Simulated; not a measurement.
**Ca2CoSi2O7: exchange against the Hubbard U, a fit and a prediction**

One exchange coupling of Ca2CoSi2O7 was computed for several values of U. Fit a simple law to all rows but one, and predict the row left out.

Main program and level: unnamed code; PBEsol with U = 3.5 eV on Co d; plane-wave spin-polarised DFT, collinear, default PAW files, exchange couplings from one run's states.

In doubt: couplings from runs with rigid moments are approximate, which bears on exchange couplings and what follows from them; warnings of the run leave room for a lower electronic state (in some of the runs), so energies may not be the lowest and differences between runs may mislead.

**1. The starting structure**

Symmetry: P-42_1m, No. 113, tetragonal system. The conventional cell has a = 7.844 Å, b = 7.844 Å, c = 5.027 Å, α = 90.00°, β = 90.00°, γ = 90.00°. Nearest to Ca lie 8 O at 2.43 to 2.71 Å. Nearest to Co lie 4 O at 1.94 Å. Nearest to Si lie 4 O at 1.59 to 1.65 Å. O has 2 Si at 1.65 Å and 2 Ca at 2.50 Å nearest. O has 1 Si at 1.59 Å and 3 Ca at 2.47 to 2.71 Å nearest. O has 1 Si at 1.61 Å and 1 Co at 1.94 Å and 2 Ca at 2.43 to 2.68 Å nearest. Farther neighbours and most contacts between anions are not listed.

**2. The reference run**

Contents of input.yaml:

```yaml
crystal:
  lattice:
    - [7.8444, 0.0, 0.0]
    - [0.0, 7.8444, 0.0]
    - [0.0, 0.0, 5.0265]
  atoms:
    - { symbol: Ca, position: [0.331, 0.169, 0.506] }
    - { symbol: Ca, position: [0.169, 0.669, 0.494] }
    - { symbol: Ca, position: [0.669, 0.831, 0.506] }
    - { symbol: Ca, position: [0.831, 0.331, 0.494] }
    - { symbol: Co, position: [0.0, 0.0, 0.0], spin: 2.4 }
    - { symbol: Co, position: [0.5, 0.5, 0.0], spin: -2.4 }
    - { symbol: Si, position: [0.1391, 0.3609, 0.9383] }
    - { symbol: Si, position: [0.3609, 0.8609, 0.0617] }
    - { symbol: Si, position: [0.8609, 0.6391, 0.9383] }
    - { symbol: Si, position: [0.6391, 0.1391, 0.0617] }
    - { symbol: O, position: [0.0, 0.5, 0.823] }
    - { symbol: O, position: [0.5, 0.0, 0.177] }
    - { symbol: O, position: [0.1399, 0.3601, 0.2554] }
    - { symbol: O, position: [0.3601, 0.8601, 0.7446] }
    - { symbol: O, position: [0.8601, 0.6399, 0.2554] }
    - { symbol: O, position: [0.6399, 0.1399, 0.7446] }
    - { symbol: O, position: [0.0795, 0.1896, 0.7864] }
    - { symbol: O, position: [0.1896, 0.9205, 0.2136] }
    - { symbol: O, position: [0.9205, 0.8104, 0.7864] }
    - { symbol: O, position: [0.8104, 0.0795, 0.2136] }
    - { symbol: O, position: [0.5795, 0.3104, 0.2136] }
    - { symbol: O, position: [0.6896, 0.5795, 0.7864] }
    - { symbol: O, position: [0.4205, 0.6896, 0.2136] }
    - { symbol: O, position: [0.3104, 0.4205, 0.7864] }
magnetization:
  spin_polarized: true
kpoints:
  mp_grid: { grid: [4, 4, 6] }
  band_path:
    path:
      - [0.0, 0.0, 0.0]
      - [0.5, 0.0, 0.0]
      - [0.5, 0.5, 0.0]
      - [0.0, 0.0, 0.0]
      - [0.0, 0.0, 0.5]
      - [0.5, 0.5, 0.5]
      - [0.0, 0.5, 0.0]
    npoints: 11
hamiltonian:
  xc: pbesol
  hubbard:
    sites: [{ species: Co, l: d, u_eff: 3.5, starting_ns: occupation_matrices }]
    projectors: ortho-atomic
scf:
  occupations: { method: fermi_dirac, width: 0.02 }
  lower_state_search: "off"
output:
  write_bands: true
  eigenstates:
    nscf_kmesh: { grid: [4, 4, 6] }
    top_band: c130
    exchange_couplings: { magnetic: [{ species: Co }], moments: rigid }
checkpoint:
  read: ground.run
```

Run with:

```sh
> dft run input.yaml --threads 32 --pin off --max-ram 92160MiB --backend cuda --events-out ev --progress --plain --runs-dir out --max-vram 78GiB
```

Numbers of over 12 decimals in the logs are rounded to 6 here.

Log:

```text
Warning: checkpoint.read: this deck types DFT+U occupations (hamiltonian.hubbard.sites[].starting_ns) that are not shown to be those of the saved run. The run lays them and its moments on the saved charge alone, without the saved matrices and orbitals. Where it can, it adopts starting moments for atoms that the deck gives none. It can end on another state than the saved one. A deck that types no starting_ns takes the saved state as far as its other differences allow
[...]
k-point 23 ↓: bands = ["-88.5704", "-85.4518", "-52.0267", "-51.9792", "-51.9792", "-48.9586", "-48.9305", "-48.9305", "-32.3612", "-32.3612", "-32.3561", "-32.3561", "-14.1516", "-14.1516", "-13.7022", "-13.7003", "-13.5528", "-13.5528", "-13.5419", "-13.5401", "-13.4803", "-13.4803", "-13.4232", "-13.4229", "-13.0511", "-13.0511", "-11.9730", "-11.9704", "-11.4181", "-11.4181", "-11.0758", "-11.0378", "-10.9606", [...]
Occupation matrices written to <dir>
[key lines of the parts left out:]
SCF converged after 13 iterations
```

Run time: 9.8 s. Hardware: 1 × NVIDIA GB200 with 32 threads of Arm Neoverse V2, shared host; peak memory 2.1 GiB; 1.9 min of CPU time.

The state is antiferromagnetic, the couplings are taken by the formula for rigid moments, and E = −Σ J_ij e_i·e_j over ordered pairs of unit vectors. The series follows the Co–Co pairs at 5.55 Å that are the strongest in this run. The other runs read the same saved state with another U_eff and converge it again.

**3. The series**

| U (eV) | J (meV) | mean-field temperature (K) | largest moment (μB) | cheapest rotation on the mesh | gap |
| --- | --- | --- | --- | --- | --- |
| 0 | -1.624 | 50.5 | 2.32 | not negative | open |
| 2.1 | ? | ? | ? | ? | ? |
| 3.5 | -0.724 | 22.3 | 2.43 | not negative | open |
| 4.9 | -0.5214 | 16.1 | 2.47 | not negative | open |

The cheapest rotation is the lowest energy of a small turn of the moments; a negative one marks a state that is not the lowest by its couplings. Wanted: J at U = 2.1 eV.

**4. The fit**

As a first guess: antiferromagnetic exchange by virtual hops, direct or through an anion, goes as t²/(U + Δ) in its simplest form, with a hopping t and an offset Δ that U does not change. Then 1/|J| is a straight line in U: 1/|J| = a + b U.

| x = U | y = 1/\|J\| | x − x̄ | y − ȳ | fit |
| --- | --- | --- | --- | --- |
| 0 | 0.6158 | -2.80 | -0.689 | 0.5862 |
| 3.5 | 1.381 | 0.700 | 0.0763 | 1.485 |
| 4.9 | 1.918 | 2.1 | 0.613 | 1.844 |

With x̄ = 2.800 and ȳ = 1.305, least squares gives b = Σ(x − x̄)(y − ȳ)/Σ(x − x̄)² = 0.2567 and a = ȳ − b x̄ = 0.5862. At x = 2.1 the line gives y = 1.125, so J = -0.889 meV.

**5. Results**

```yaml
j_predicted_by_the_fit: -0.889 meV
j_of_the_withheld_run: -1.00 meV
mean_field_temperature_of_the_withheld_run: 31.0 K
largest_moment_of_the_withheld_run: 2.39 μB
its_cheapest_rotation_and_gap: not negative, open
```

In words: The fit predicts -0.889 meV, and the withheld run gave -1.00 meV: a miss of 11 %. The line holds the rows used within 7 % of J. No offset Δ is read from this fit.

To bear in mind: Couplings at rigid moments can miss size and sign. Temperatures are mean-field values for classical spins, which lie above the model's own transition. Against total energies, these couplings put the other orders at 5.8 meV («ferro ++», self-consistent 4.9) a magnetic atom above «antiferro +−» (free energies at a smearing of 0.02 eV; pairs out to 11.1 Å, the last 1 Å of which moves the sums by up to 1.0e-4 meV; q in fractions of the reciprocal vectors of the smallest cell). The cell is a database entry; whether it is the phase that this substance takes at low temperature was not checked, so the results belong to this structure alone. The program's own search for lower states was off in the run that this rests on.

[Logs and program files are shortened in this print: banners, set-up blocks, solver, clock and traceback lines can be left out without a mark of their own.]

[Logs are printed without paths, hosts, clocks, repeated set-up lines and the standing remarks that a program may print on its own settings, such as how far it seeks lower states.]

[Hosts, paths, dates, database ids (printed as entryN), source tags and the programs' standing remarks are cut or masked in the printed files.]

[Where a cell is said to come from a database of computed structures, the database is the Materials Project.]
